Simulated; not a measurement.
# V_O (0) in a 72-atom cell of ZnO (P6_3mc)

One charge state (0) of a vacancy in ZnO (P6_3mc), run in a cell of 72 host atoms with 1 O taken out.

Main program and level: unnamed code; plane-wave PAW DFT, r2SCAN; relaxation and single points of a defect supercell.

**1. Starting point**

The cell holds 71 atoms: 36 Zn and 35 O. Its edges and angles: a = 9.414 Å, b = 9.414 Å, c = 10.112 Å, α = 90.0°, β = 90.0°, γ = 120.0°. It derives from ZnO (space group P6_3mc). Nearest the centre at fractional (0.556, 0.444, 0.440): Zn30 at 1.91 Å, Zn61 at 1.91 Å, Zn37 at 1.91 Å, Zn33 at 1.92 Å, O28 at 3.11 Å, O59 at 3.11 Å, O35 at 3.11 Å, O63 at 3.11 Å.

As a file:

```xyz
71
Lattice="9.4135 0.0000 0.0000 -4.7068 8.1524 0.0000 0.0000 0.0000 10.1117" Properties=species:S:1:pos:R:3 pbc="T T T"
Zn    1.5689    0.9058    2.5300
Zn    0.0000    1.8116    0.0021
O     1.5689    0.9058    4.4486
O     0.0000    1.8116    1.9207
Zn    1.5689    0.9058    7.5859
Zn    0.0000    1.8116    5.0580
O     1.5689    0.9058    9.5044
O     0.0000    1.8116    6.9765
Zn    0.0000    3.6233    2.5300
Zn   -1.5689    4.5291    0.0021
O     0.0000    3.6233    4.4486
O    -1.5689    4.5291    1.9207
Zn    0.0000    3.6233    7.5859
Zn   -1.5689    4.5291    5.0580
O     0.0000    3.6233    9.5044
O    -1.5689    4.5291    6.9765
Zn   -1.5689    6.3407    2.5300
Zn   -3.1378    7.2466    0.0021
O    -1.5689    6.3407    4.4486
O    -3.1378    7.2466    1.9207
Zn   -1.5689    6.3407    7.5859
Zn   -3.1378    7.2466    5.0580
O    -1.5689    6.3407    9.5044
O    -3.1378    7.2466    6.9765
Zn    4.7068    0.9058    2.5300
Zn    3.1378    1.8116    0.0021
O     4.7068    0.9058    4.4486
O     3.1378    1.8116    1.9207
Zn    4.7068    0.9058    7.5859
Zn    3.1378    1.8116    5.0580
O     4.7068    0.9058    9.5044
O     3.1378    1.8116    6.9765
Zn    3.1378    3.6233    2.5300
Zn    1.5689    4.5291    0.0021
O     1.5689    4.5291    1.9207
Zn    3.1378    3.6233    7.5859
Zn    1.5689    4.5291    5.0580
O     3.1378    3.6233    9.5044
O     1.5689    4.5291    6.9765
Zn    1.5689    6.3407    2.5300
Zn    0.0000    7.2466    0.0021
O     1.5689    6.3407    4.4486
O     0.0000    7.2466    1.9207
Zn    1.5689    6.3407    7.5859
Zn    0.0000    7.2466    5.0580
O     1.5689    6.3407    9.5044
O     0.0000    7.2466    6.9765
Zn    7.8446    0.9058    2.5300
Zn    6.2757    1.8116    0.0021
O     7.8446    0.9058    4.4486
O     6.2757    1.8116    1.9207
Zn    7.8446    0.9058    7.5859
Zn    6.2757    1.8116    5.0580
O     7.8446    0.9058    9.5044
O     6.2757    1.8116    6.9765
Zn    6.2757    3.6233    2.5300
Zn    4.7068    4.5291    0.0021
O     6.2757    3.6233    4.4486
O     4.7068    4.5291    1.9207
Zn    6.2757    3.6233    7.5859
Zn    4.7068    4.5291    5.0580
O     6.2757    3.6233    9.5044
O     4.7068    4.5291    6.9765
Zn    4.7068    6.3407    2.5300
Zn    3.1378    7.2466    0.0021
O     4.7068    6.3407    4.4486
O     3.1378    7.2466    1.9207
Zn    4.7068    6.3407    7.5859
Zn    3.1378    7.2466    5.0580
O     4.7068    6.3407    9.5044
O     3.1378    7.2466    6.9765
```

Screening for the image-charge correction: ε∞ = (5.30, 5.30, 5.34), ε0 = (10.07, 10.07, 10.93), from a response run on this crystal (DFPT, PBEsol) at that run's own cell.

The relaxed host is scaled by −3.0 % along all axes; the dielectric constants are those of the unstrained host.

The cell's shortest repeat is 9.4 Å.

**2. Relaxing the atoms, r2SCAN**

Random displacements of about 0.05 Å break the site symmetry at the start, so that the relaxation can reach a distorted minimum if there is one. Forces are taken at one point at (¼, ¼, ¼).

Input file q0.relax/input.yaml:

```yaml
crystal:
  lattice:
    - [3.13784863, 0.0, 0.0]
    - [-1.56892431, 2.71745663, 0.0]
    - [0.0, 0.0, 5.05584225]
  atoms:
    - { symbol: Zn, position: [0.66666667, 0.33333333, 0.50041752] }
    - { symbol: Zn, position: [0.33333333, 0.66666667, 0.00041752] }
    - { symbol: O, position: [0.66666667, 0.33333333, 0.87989248] }
    - { symbol: O, position: [0.33333333, 0.66666667, 0.37989248] }
  supercell: [3, 3, 2]
  defects: [{ vacancy: 34 }]
basis:
  ecutwfc: 500
  xc_grid: 2
hamiltonian:
  xc: r2scan
  pseudopotentials: { kind: paw, paw: { folder: soft_1 } }
kpoints:
  mp_grid: { grid: [1, 1, 1], shift: [0.25, 0.25, 0.25] }
scf:
  occupations: { method: fixed }
  max_iter: 100
output:
  forces: true
  charged_corrections: { epsilon: [5.3, 5.3, 5.34], static_epsilon: [10.07, 10.07, 10.93] }
relax:
  f_tol: 0.02
  max_steps: 80
  random_displacement: { amplitude: 0.05, seed: 488 }
checkpoint:
  write: "../q0.relax.run"
  compress: false
  write_wavefunctions: true
  write_every: 100000
```

The run is started by

```
> dft run input.yaml --threads 4 --pin off --max-ram 15073MiB --backend cpu --events-out ev --progress --plain --runs-dir out
```

Numbers of over 12 decimals in the logs are rounded to 6 here.

What it wrote:

```text
[... repeated set-up lines and file paths are left out, and long positions are rounded to six places ...]
Engine: dft, aarch64-unknown-linux-gnu
Pseudopotentials: kind: paw
Pseudopotential: Zn, paw, valence charge 12, recommended cutoff 500 eV (meta_gga), soft_1/Zn.paw
Pseudopotential: O, paw, valence charge 6, recommended cutoff 500 eV (meta_gga), soft_1/O.paw
Functional definition: r2SCAN
  parameter k0 = 0.174
  parameter k1 = 0.065
  parameter a1 = 4.9479
  exchange = r2scan_x(k0 = k0, k1 = k1, a1 = a1)
  correlation = r2scan_c
Crystal: 71 atoms, lattice volume = 775.998 Å³
Basis set: ecut = 500 eV, 19669 PW (Γ), exchange–correlation on 144×144×150 points (8 copies of the dense FFT grid, shifted against one another)
Bands: 392, of which v1, the nominal top of the filled ones, is band 321 counted from 1 (320 counted from 0)
Symmetry: 1 space group operations
k-points: 1
Non-local potential: Zn, projectors of the file, l = 0: 2, l = 1: 2, l = 2: 3, l = 3: 1
Non-local potential: O, projectors of the file, l = 0: 2, l = 1: 2, l = 2: 1
PAW form: soft (Blöchl's): semilocal exchange-correlation on the pseudo side does not see the compensation charge
PAW frozen core: Zn, regenerated for the run's functional (the file was generated under x = pbe(κ = 0.804, μ = 0.219515), c = pbe(β = 0.066725))
PAW frozen core: O, regenerated for the run's functional (the file was generated under x = pbe(κ = 0.804, μ = 0.219515), c = pbe(β = 0.066725))
PAW one-centre angular grid: Zn, 590 points (default); XC on 160 Gauss nodes
PAW one-centre angular grid: O, 302 points (default); XC on 160 Gauss nodes
Initial density: superposition of atomic densities (chi_scale 0.1, normalization cell, long waves kept (reshape's long-wave potential 0.41 eV rms))
Initial wavefunctions: pseudopotential atomic-orbital guess
Functional: x = r2scan, c = r2scan; τ floored in thin density (d = 2e-4 eV/Å³)
SCF iter   1: F=—  HF=-139659.057341 eV  |F-HF|=—  |Δ(HF+E_count)|=         —  Δρ=1.27e-1  dr2=6.79e1  dr2_τ=2.12e0  ethr=3.10e-3  ⟨swp⟩=5.0  Hψ=1436  notcnv=0  defer=68
preconditioner: auto → Resta (q_TF=auto, 2.643 Å⁻¹)  ε∞=5.8  [insulator: Δε(μ)=2.512 eV  Ē_g=15.373 eV  n_scr=236 (ndim 8)  ℏωp=33.8 eV  f_vac=0.000  ε∞_Penn≈5.8]
SCF iter   2: F=—  HF=-139643.134018 eV  |F-HF|=—  |Δ(HF+E_count)|=    1.59e1  Δρ=3.14e-2  dr2=7.27e0  dr2_τ=3.01e-1  ethr=3.10e-3  ⟨swp⟩=3.0  Hψ=723  notcnv=0  defer=68
SCF iter   3: F=—  HF=-139642.535011 eV  |F-HF|=—  |Δ(HF+E_count)|=   5.99e-1  Δρ=2.24e-2  dr2=3.41e0  dr2_τ=6.72e-2  ethr=1.13e-3  ⟨swp⟩=2.0  Hψ=692  notcnv=0  defer=68
SCF iter   4: F=—  HF=-139642.437229 eV  |F-HF|=—  |Δ(HF+E_count)|=   9.78e-2  Δρ=8.68e-3  dr2=3.24e-1  dr2_τ=9.21e-3  ethr=5.32e-4  ⟨swp⟩=3.0  Hψ=618  notcnv=0  defer=69
SCF iter   5: F=—  HF=-139642.609801 eV  |F-HF|=—  |Δ(HF+E_count)|=   1.73e-1  Δρ=2.98e-3  dr2=5.29e-2  dr2_τ=1.35e-3  ethr=5.05e-5  ⟨swp⟩=2.0  Hψ=716  notcnv=0  defer=69
SCF iter   6: F=—  HF=-139642.599044 eV  |F-HF|=—  |Δ(HF+E_count)|=   1.08e-2  Δρ=1.33e-3  dr2=7.21e-3  dr2_τ=4.34e-4  ethr=8.24e-6  ⟨swp⟩=2.0  Hψ=643  notcnv=0  defer=69
SCF iter   7: F=—  HF=-139642.598505 eV  |F-HF|=—  |Δ(HF+E_count)|=   5.39e-4  Δρ=3.70e-4  dr2=7.33e-4  dr2_τ=3.16e-5  ethr=1.12e-6  ⟨swp⟩=2.0  Hψ=615  notcnv=0  defer=69
SCF iter   8: F=—  HF=-139642.598753 eV  |F-HF|=—  |Δ(HF+E_count)|=   2.48e-4  Δρ=2.72e-4  dr2=3.28e-4  dr2_τ=2.50e-5  ethr=1.14e-7  ⟨swp⟩=2.0  Hψ=648  notcnv=0  defer=69
SCF iter   9: F=—  HF=-139642.598611 eV  |F-HF|=—  |Δ(HF+E_count)|=   1.43e-4  Δρ=5.58e-5  dr2=1.80e-5  dr2_τ=9.98e-7  ethr=5.11e-8  ⟨swp⟩=2.0  Hψ=614  notcnv=0  defer=69
SCF iter  10: F=-139642.598611 eV  HF=-139642.598614 eV  |F-HF|=3.23e-6  |Δ(HF+E_count)|=   3.58e-6  Δρ=2.78e-5  dr2=4.63e-6  dr2_τ=5.56e-7  ethr=1.56e-9  ⟨swp⟩=4.0  Hψ=1324  notcnv=0
SCF 1 converged in 10 iterations: F = -139642.598611 eV  dr2 = 4.63e-6
  greatest PAW one-centre occupation: 0.987 electrons in one spin orbital (limit 2), on the Zn atom at site 55 (counted from 0), in its partial waves of l = 2
relax step   1: F+E_penalty+E_count = -139642.59861090 eV  Δ(F+E_penalty+E_count) = +0.000e0 eV  max|allowed force component| = 2.038e0 eV/Å  Δτ_max = 0.0000 Å  (10 SCF iters, dr2 threshold 1.00e-5 eV, accepted)
[... the SCF cycles and remarks between the steps are left out from here to the last step ...]
relax step   2: F+E_penalty+E_count = -139644.47139433 eV  Δ(F+E_penalty+E_count) = -1.873e0 eV  max|allowed force component| = 1.325e0 eV/Å  Δτ_max = 0.1936 Å  (6 SCF iters, dr2 threshold 1.00e-4 eV, accepted)
relax step   3: F+E_penalty+E_count = -139645.40995506 eV  Δ(F+E_penalty+E_count) = -9.386e-1 eV  max|allowed force component| = 6.204e-1 eV/Å  Δτ_max = 0.1962 Å  (7 SCF iters, dr2 threshold 1.00e-4 eV, accepted)
relax step   4: F+E_penalty+E_count = -139645.48487324 eV  Δ(F+E_penalty+E_count) = -7.492e-2 eV  max|allowed force component| = 8.336e-2 eV/Å  Δτ_max = 0.0506 Å  (6 SCF iters, dr2 threshold 8.44e-5 eV, accepted)
relax step   5: F+E_penalty+E_count = -139645.48734844 eV  Δ(F+E_penalty+E_count) = -2.475e-3 eV  max|allowed force component| = 1.506e-2 eV/Å  Δτ_max = 0.0109 Å  (7 SCF iters, dr2 threshold 4.34e-7 eV, accepted)
iter 1 solved again at ethr=6.42e-12 eV; its pass at ethr=3.10e-3 eV (dr2=4.12e-8 eV) is discarded
SCF iter   1: F=—  HF=-139645.487348 eV  |F-HF|=—  |Δ(HF+E_count)|=         —  Δρ=2.83e-6  dr2=4.11e-8  dr2_τ=1.27e-9  ethr=6.42e-12  ⟨swp⟩=1.0  Hψ=993  notcnv=0  defer=65
SCF iter   2: F=-139645.487348 eV  HF=-139645.487348 eV  |F-HF|=1.25e-9  |Δ(HF+E_count)|=   2.27e-9  Δρ=1.37e-6  dr2=1.39e-8  dr2_τ=3.53e-10  ethr=6.40e-12  ⟨swp⟩=3.0  Hψ=1003  notcnv=0
SCF 6 converged in 2 iterations: F = -139645.487348 eV  dr2 = 1.39e-8
relax step   6: F+E_penalty+E_count = -139645.48734845 eV  Δ(F+E_penalty+E_count) = -1.024e-8 eV  max|allowed force component| = 1.507e-2 eV/Å  Δτ_max = 0.0000 Å  (2 SCF iters, accepted)
NSCF: frozen V_eff on 1 k-points
the band table was solved once a step of the walk had ended and its energy, with any forces and stress, was formed, with the checks that follow a solve (1512 applications of the Hamiltonian). They found nothing against the state; [...]
iter 1 solved again at ethr=2.16e-12 eV; its pass at ethr=3.10e-3 eV (dr2=1.39e-8 eV) is discarded
SCF iter   1: F=—  HF=-139645.487348 eV  |F-HF|=—  |Δ(HF+E_count)|=         —  Δρ=1.37e-6  dr2=1.39e-8  dr2_τ=3.54e-10  ethr=2.16e-12  ⟨swp⟩=2.0  Hψ=1362  notcnv=0
SCF iter   2: F=-139645.487348 eV  HF=-139645.487348 eV  |F-HF|=5.24e-10  |Δ(HF+E_count)|=   1.16e-9  Δρ=8.72e-7  dr2=6.76e-9  dr2_τ=1.12e-10  ethr=2.16e-12  ⟨swp⟩=3.0  Hψ=730  notcnv=0
SCF 7 converged in 2 iterations: F = -139645.487348 eV  dr2 = 6.76e-9
NSCF: frozen V_eff on 1 k-points
the band table was solved once a step of the walk had ended and its energy, with any forces and stress, was formed, with the checks that follow a solve (1109 applications of the Hamiltonian). They found nothing against the state; [...]
SCF converged after 2 iterations
Free energy (F): -139645.487348 eV
Harris-Foulkes:  -139645.487348 eV  (|F-HF|=5.24e-10)
Internal energy: -139645.487348 eV  (E = F + TS)
E sigma→0 (E₀):  -139645.487348 eV
Fermi energy:    8.027274 eV
--- Per-component energies (eV) ---
  E_band       = 1499.671791
  E_kinetic    = 11267.974520
  E_local      = -77239.736149  (includes V_loc(G=0)·N_el)
  E_nonlocal   = 31762.728839
  E_hartree    = 29122.064661
  E_xc         = -5005.620296
  E_vxc        = -5426.903948  (∫ρ·V_xc dr)
  E_paw        = -74846.497316  (= ΣΔE_a)
  E_vpaw       = -17426.032353  (= ΣTr[D̂ρ^β])
  E_aug_tail   = 0.011032  (compensation charges beyond the density's cutoff)
  E_vtau       = 317.500336  (kinetic-family band-sum trace: ∫τ·v_τ [+ j·A + Jᵃ·Aᵃ] dr)
  E_ewald      = -54698.720492
  E_core_change = -7.692147  (= ΣΔE_core)
  E_smearing   = -0.000000  (= −TS)
  E_closure    = -0.000000  (closes the sum)
  Σ components = -139645.487348   (vs F -139645.487348, Δ=0.00e0)
--- Forces (eV/Å), atoms counted from 1 ---
  atom   1  Zn    -0.00281551    -0.00658820    -0.00147131
  atom   2  Zn    -0.00070725     0.00014022    -0.00231793
  [... 25 atoms left out ...]
  atom  28  O      0.00121642     0.01213755     0.01101953
  [... 1 atom left out ...]
  atom  30  Zn     0.00116557    -0.00418655     0.00110303
  [... 1 atom left out ...]
  atom  32  O     -0.00164079     0.00707043    -0.00828310
  atom  33  Zn    -0.00272069    -0.00099332    -0.00007324
  [... 1 atom left out ...]
  atom  35  O      0.00278959    -0.00193989     0.00602937
  [... 1 atom left out ...]
  atom  37  Zn    -0.01069666     0.00436903    -0.00512389
  [... 1 atom left out ...]
  atom  39  O      0.00750458    -0.00441267    -0.01263409
  [... 19 atoms left out ...]
  atom  59  O     -0.00950991    -0.00637153     0.01259289
  [... 1 atom left out ...]
  atom  61  Zn     0.00788623    -0.00139044     0.00048817
  [... 1 atom left out ...]
  atom  63  O     -0.00449787    -0.00055500    -0.01014517
  [... 8 atoms left out ...]
  max |Σ_I F_I| component: 4.33e-3 eV/Å
--- Band table (eV) ---
  k-point 0: bands = ["-11.4253", "-11.2793", "-11.2707", "-11.2112", [... 384 left out ...] "19.2880", "19.3616", "19.4740", "19.5281"]
--- Relaxed structure (6 steps of the walk, 6 accepted, 0 SCFs on fresh bases) ---
  F+E_penalty+E_count = -139645.48734845 eV   max|allowed force component| = 1.507e-2 eV/Å
  atoms:
    - { symbol: Zn, position: [0.223209, 0.110492, 0.252200] }
    - { symbol: Zn, position: [0.112816, 0.223117, -0.001777] }
    [... 25 atoms left out ...]
    - { symbol: O, position: [0.449515, 0.230999, 0.197583] }
    [... 1 atom left out ...]
    - { symbol: Zn, position: [0.461739, 0.255908, 0.489603] }
    [... 1 atom left out ...]
    - { symbol: O, position: [0.447137, 0.226859, 0.680050] }
    - { symbol: Zn, position: [0.555873, 0.443972, 0.283995] }
    [... 1 atom left out ...]
    - { symbol: O, position: [0.449649, 0.550608, 0.197146] }
    [... 1 atom left out ...]
    - { symbol: Zn, position: [0.461415, 0.538246, 0.489792] }
    [... 1 atom left out ...]
    - { symbol: O, position: [0.447147, 0.552700, 0.680332] }
    [... 19 atoms left out ...]
    - { symbol: O, position: [0.768896, 0.550175, 0.197711] }
    [... 1 atom left out ...]
    - { symbol: Zn, position: [0.743572, 0.537858, 0.489720] }
    [... 1 atom left out ...]
    - { symbol: O, position: [0.772901, 0.552503, 0.680177] }
    [... 8 atoms left out ...]
```

Wall time 2.7 min (4 threads of Arm Neoverse V2, shared host); peak memory 2.6 GiB.

The steps of the relaxation:

| step | energy less that of the first step (eV) | largest force component (eV/Å) |
| --- | --- | --- |
| 1 | 0.0000 | 2.0377 |
| 2 | -1.8728 | 1.3250 |
| 3 | -2.8113 | 0.6204 |
| 4 | -2.8863 | 0.0834 |
| 5 | -2.8887 | 0.0151 |
| 6 | -2.8887 | 0.0151 |

The atoms that moved most (Å, from the sites as typed, ahead of the random displacement, the mean shift of all atoms taken out):

| atom | dx | dy | dz | length |
| --- | --- | --- | --- | --- |
| Zn33 | 0.002 | 0.000 | 0.343 | 0.343 |
| Zn61 | -0.242 | -0.141 | -0.105 | 0.299 |
| Zn30 | 0.001 | 0.278 | -0.106 | 0.298 |
| Zn37 | 0.238 | -0.138 | -0.104 | 0.294 |
| O59 | -0.061 | -0.040 | 0.080 | 0.109 |
| O28 | 0.003 | 0.075 | 0.078 | 0.109 |
| O35 | 0.069 | -0.037 | 0.074 | 0.108 |
| O32 | 0.000 | 0.041 | -0.099 | 0.107 |

The largest force component ends at 0.0151 eV/Å, within the tolerance of 0.02 eV/Å. The energy fell by 2.89 eV, counted from the randomly displaced start.

Neighbours of the ideal centre at the end:

| atom | distance (Å) |
| --- | --- |
| Zn33 | 1.577 |
| Zn37 | 1.613 |
| Zn61 | 1.613 |
| Zn30 | 1.617 |
| O35 | 3.003 |
| O59 | 3.004 |
| O39 | 3.005 |
| O28 | 3.006 |
| O63 | 3.007 |
| O32 | 3.007 |

[end of part 1 of 2]

[Logs are printed without paths, hosts, clocks, repeated set-up lines and the standing remarks that a program may print on its own settings, such as how far it seeks lower states.]

[Hosts, paths, dates, database ids (printed as entryN), source tags and the programs' standing remarks are cut or masked in the printed files.]

[A defect's name tells the site on which it was built; relaxed atoms can leave that site.]

[For some hosts the program warned that the k-mesh of the response run may be too coarse for force constants and the static dielectric constant; such warnings are not shown here.]
